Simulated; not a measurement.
Entries from a set of simulations; values are calculated unless marked as measured.

### A ladder of settings on glassy nearly rigid 75SiO2-25ZnO (mol %) at 1800 K (143 atoms)

The cell holds 143 atoms: 39 Si, 13 Zn and 91 O. Its edges and angles: a = 12.772 Å, b = 12.772 Å, c = 12.772 Å, α = 90.0°, β = 90.0°, γ = 90.0°. 143 atoms (39 Si, 13 Zn, 91 O) placed at random at 2.71 g/cm^3, melted at 4000 K for 10 ps at fixed volume with the Morse and Coulomb pair potential with partial charges (Pedone, Malavasi, Menziani, Cormack and Segre, J. Phys. Chem. B 110, 11780 (2006)). Snapshot at the end of a hold of 10 ps at 1800 K and fixed volume.

```
method                                           : Kohn-Sham DFT, PBE, PAW (set soft_2), plane waves (and 4 further levels or steps)
program                                          : unnamed code
settings of one run                              : cutoff 420 eV, 1×1×1 k-mesh, Fermi-Dirac occupations, smearing width 0.05 eV, threads 4, repeats 1×1×1, PAW set soft 2
cost                                             : 8 runs, 6.8 min in all on 4 threads of Intel Xeon Platinum 8488C (Sapphire Rapids), shared host (the runs of this entry)
notes                                            : One k-point samples the zone, so gaps and level spacings can miss the band edges. The pressure of 3.0 GPa is that of one thermal frame, in which the classical model’s bond lengths enter as well as the volume, without the kinetic term. Only the Γ point is sampled, in a cell whose shortest periodic width is 13 Å.
free energy per atom                             : -836.7601 eV/atom
pressure                                         : 3.005 GPa
r.m.s. force component                           : 2.693 eV/Å
spacing of highest filled and lowest empty level : 1.283 eV
wall time of the 6 DFT runs                      : 5.4 min
```

Changes of model move the forces as follows: functional PBEsol (2.7 %), basis.xc_grid = 1, hamiltonian.dispersion = "d3bj" and hamiltonian.xc = "pbesol" (2.7 %), functional r2SCAN (500 eV) (5.6 %) and functional LDA (7.2 %). No finished run tests a higher cutoff or a denser k-mesh on its own, so convergence there is open. Between filled and empty levels lie 1.28 eV (at Γ alone); a semilocal functional tends to put such gaps too low. In a disordered cell it changes from sample to sample, and tail or defect levels can set it.

[Logs are printed without paths, hosts, clocks, repeated set-up lines and the standing remarks that a program may print on its own settings, such as how far it seeks lower states.]

[Hosts, paths, dates, database ids (printed as entryN), source tags and the programs' standing remarks are cut or masked in the printed files.]
